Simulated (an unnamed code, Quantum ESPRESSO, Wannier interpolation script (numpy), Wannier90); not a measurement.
# CaPd: Hall conductivities by two programs, part 2 of 2

The same cell of CaPd goes through two programs. Which numbers are robust?

unnamed code, and Quantum ESPRESSO with Wannier90; PBEsol, plane waves, spinors with spin–orbit coupling; Wannier interpolation.

So far. Step 4 (Berry-phase sums): On the meshes from coarse to fine the spin Hall component z:xy at 100 K reads 154, 154 and 151 (hbar/e) S/cm. The last step changes it by about 2 %, so at the Fermi energy the sum has settled for this model. Step 5 (SCF on spinors, Quantum ESPRESSO): The run, held to time reversal, converged; its Fermi energy lies at 11.55 eV on this program's zero.

In doubt: a PseudoDojo file used here is known to give poor structures and forces (step 9), which bears on pressures, cells, forces and phonons.

## 9. Sums over the zone

Level of this step: Wannier interpolation of PBEsol plane-wave DFT on spinors with spin-orbit coupling, PseudoDojo norm-conserving fully relativistic potentials; rigid bands, intrinsic parts (Wannier interpolation script (numpy)).

The same sums are made on Wannier90's model.

A script takes Wannier90's subspace and gauge as they are, with no iterations of its own, and reads the exact spin matrices. Pairs of states closer than 0.02 eV are damped in the spin and orbital sums (the key broadening serves the optics alone). Meshes are rounded to multiples of the Wannier mesh, and the results are averaged over the point group, which imposes its zeros and equalities. 

Input file berry.in:

```
seed = w
model = wannier90
reduce_mesh = true
fermi_energy = 11.55288
temperature = 100
threads = 2
electrons = 12
meshes = 24 24 24  48 48 48  72 72 72
outer_window = 6.26 45.61
frozen_window = 6.26 14.55
broadening = 0.1
```

Launch:

```sh
> python berry.py berry.in
```

The log of the run:

```text
Wannier interpolation of Berry-phase quantities

 bands 74, functions 36, k-points 64 (4 4 4), neighbours 6
 states in the outer window: 64 to 72; frozen: 12 to 16
 subspace: Omega_I = 32.7810 A^2 [...]; least singular value of the projections 1.00e-01; [...]; share on the trial orbitals 0.9850
 total spread 55.8212 A^2
   n      centre (A)                     spread (A^2)
   1    0.0000    0.0000    0.0000     2.5206
   2    0.0000    0.0000    0.0000     2.5206
   3    0.0000    0.0000    0.0000     2.6234
   4    0.0000    0.0000    0.0000     2.6234
   5    0.0000    0.0000    0.0000     2.6234
   6    0.0000    0.0000    0.0000     2.6234
[...]
sums are averaged over 96 operations of the point group (48 with time reversal)
 Fermi level of the model for 12 electrons at 100 K: 11.7019 eV (+149 meV from the typed one)
 model ready after 5 s

 anomalous Hall conductivity at the Fermi level (S/cm)
   mesh            T = 0: yz          zx          xy    |  T: yz          zx          xy       seconds   points summed
   24   24   24          0.0         0.0         0.0  |         0.0         0.0         0.0      17.0     13824
   48   48   48          0.0         0.0         0.0  |         0.0         0.0         0.0       7.2      5376
   72   72   72          0.0         0.0         0.0  |         0.0         0.0         0.0      17.5     14080
 mesh 24 24 24: spin Hall z:xy x:yz y:zx     154.7     154.7     154.7; orbital    -507.1    -507.1    -507.1; Nernst   0.000   0.000   0.000
 mesh 48 48 48: spin Hall z:xy x:yz y:zx     153.2     153.2     153.2; orbital    -504.5    -504.5    -504.5; Nernst   0.000   0.000   0.000
 mesh 72 72 72: spin Hall z:xy x:yz y:zx     151.6     151.6     151.6; orbital    -502.0    -502.0    -502.0; Nernst   0.000   0.000   0.000
 largest part removed by the averaging on the shifted mesh 24 24 24 (noise of model and mesh): ahc 0, shc 8, ohc 98

 at the Fermi level, T = 100 K: states below 11.994, density of states 0.679 /eV a cell
[...]
plasma energies xx yy zz (eV):    4.357    4.357    4.357
[...]
spin Hall conductivity ((hbar/e) S/cm); rows current, columns field
   x         0.0        0.0        0.0
             0.0        0.0      151.6
             0.0     -151.6        0.0
   y         0.0        0.0     -151.6
             0.0        0.0        0.0
           151.6        0.0        0.0
   z         0.0      151.6        0.0
          -151.6        0.0        0.0
             0.0        0.0        0.0
 orbital (atom-centred) Hall conductivity ((hbar/e) S/cm); rows current, columns field
   x         0.0        0.0        0.0
             0.0        0.0     -502.0
             0.0      502.0        0.0
   y         0.0        0.0      502.0
             0.0        0.0        0.0
          -502.0        0.0        0.0
   z         0.0     -502.0        0.0
           502.0        0.0        0.0
             0.0        0.0        0.0
[...]
done after 46 s
```

Run time: 47 s. Hardware: 2 threads of Arm Neoverse V2, shared host; peak memory 0.35 GiB.

Counting electrons on the dense mesh moves the Fermi energy by +149 meV from the typed one; the mesh and smearing of the self-consistent run and the miss of the model all enter. All sums of the script use the moved value.

The model follows the run's bands within 1.5 eV of the Fermi energy to 30 meV r.m.s. and 156 meV at worst, inside the 50 and 400 meV that were set as limits.

On the meshes from coarse to fine the spin Hall component z:xy at 100 K reads 155, 153 and 152 (hbar/e) S/cm. The last step changes it by about 1 %, so at the Fermi energy the sum has settled for this model.

## 10. The two chains compared

Potentials: PAW in the unnamed code, norm-conserving in Quantum ESPRESSO. Cutoffs 420 and 952.4 eV, self-consistent meshes 6×6×6 and 4×4×4, smearing 0.001 and 0.05 eV.

| quantity | unnamed code | Quantum ESPRESSO |
| --- | --- | --- |
| spin Hall conductivity ((hbar/e) S/cm) | 151 | 152 |
| miss along the path near the Fermi energy, r.m.s. (eV) | 0.02649 | 0.0301 |

The runs together, line z:xy. Spin Hall conductivity, z:xy against shift of the Fermi energy, zero at the neutral filling; values in (hbar/e) S/cm:

| shift of the Fermi energy (eV) | unnamed code | Quantum ESPRESSO |
| --- | --- | --- |
| -1.50 | 201 | 203 |
| -1.40 | 176 | 176 |
| -1.35 | 168 | 169 |
| -1.25 | 152 | 157 |
| -1.20 | 145 | 149 |
| -1.10 | 134 | 138 |
| -1.00 | 128 | 131 |
| -0.95 | 127 | 130 |
| -0.85 | 128 | 130 |
| -0.75 | 137 | 137 |
| -0.70 | 144 | 144 |
| -0.60 | 174 | 173 |
| -0.55 | 201 | 197 |
| -0.45 | 345 | 331 |
| -0.35 | 1034 | 1049 |
| -0.30 | 672 | 714 |
| -0.20 | 262 | 266 |
| -0.10 | 182 | 182 |
| -0.05 | 164 | 163 |
| 0.00 | 151 | 152 |
| 0.05 | 144 | 145 |
| 0.10 | 140 | 142 |
| 0.20 | 142 | 149 |
| 0.30 | 168 | 190 |
| 0.35 | 191 | 196 |
| 0.45 | 185 | 188 |
| 0.55 | 132 | 117 |
| 0.60 | 105 | 95.1 |
| 0.70 | 82.5 | 73.3 |
| 0.75 | 77.6 | 66.9 |
| 0.85 | 71.1 | 58.5 |
| 0.95 | 66.7 | 52 |
| 1.00 | 64.1 | 48.7 |
| 1.10 | 58.5 | 41.3 |
| 1.20 | 50.8 | 26.3 |
| 1.25 | 44.4 | 11.7 |
| 1.35 | 20.3 | -54.6 |
| 1.40 | -2.3 | -109 |
| 1.50 | -68.3 | -125 |

## 11. A check by hand

The volume an atom is 21.54 Å³, and its cube root, d = 2.78 Å, serves as a length scale. One conductance quantum over that length gives (e²/h)/d = 3.874×10⁻⁵ S / 2.78×10⁻⁸ cm = 1394 S/cm. The computed 152 (ħ/e) × S/cm is 0.11 of that. For a sample with a resistivity of 50 μΩ cm (σ = 2×10⁴ S/cm, a value assumed for the example) the spin Hall angle, θ = (2e/ħ) σ_s/σ, would be 2 × 152/20000 = 1.5 %; authors who leave out the factor 2 quote half of that.

## 12. What came out

```json
{
 "spin Hall conductivity, the unnamed code": "151 (hbar/e) S/cm",
 "spin Hall conductivity, Quantum ESPRESSO": "152 (hbar/e) S/cm"
}
```

**Reading.** The spin Hall conductivities, 151 and 152, differ by 0.66 % of the larger. Over the scan the two curves (z:xy) lie furthest apart at a shift of 1.40 eV (-2.3 against -109), which is 10 % of the larger curve's peak. Both models are summed by one script on like meshes, so this tests the states and the Wannier functions, not the sum. The spin operators differ too: projected for the unnamed code, exact for Quantum ESPRESSO. postw90, at 0 K, on coarse meshes and at the typed Fermi energy (-149 meV from the one used above), gives a spin Hall component z:xy of 485 on 12×12×12; sums at 0 K on such meshes scatter, so these are rough checks. The orbital Hall values in the logs, -121 and -502, rest on different operators (the key l_leaves_out is set in one alone) and can't be compared. Only the intrinsic part is computed; wherever there are carriers, scattering adds side-jump and skew parts of either sign. The cell comes from a database of computed structures and need not be a phase that has been made.

[Logs and program files are shortened in this print: banners, set-up blocks, solver, clock and traceback lines can be left out without a mark of their own.]

[Logs are printed without paths, hosts, clocks, repeated set-up lines and the standing remarks that a program may print on its own settings, such as how far it seeks lower states.]

[Hosts, paths, dates, database ids (printed as entryN), source tags and the programs' standing remarks are cut or masked in the printed files.]

[Where a cell is said to come from a database of computed structures, the database is the Materials Project.]

[Lattice constants of own cells that a recipe calls measured were typed without a cited source.]

[This study's Quantum ESPRESSO runs used version 7.5.]
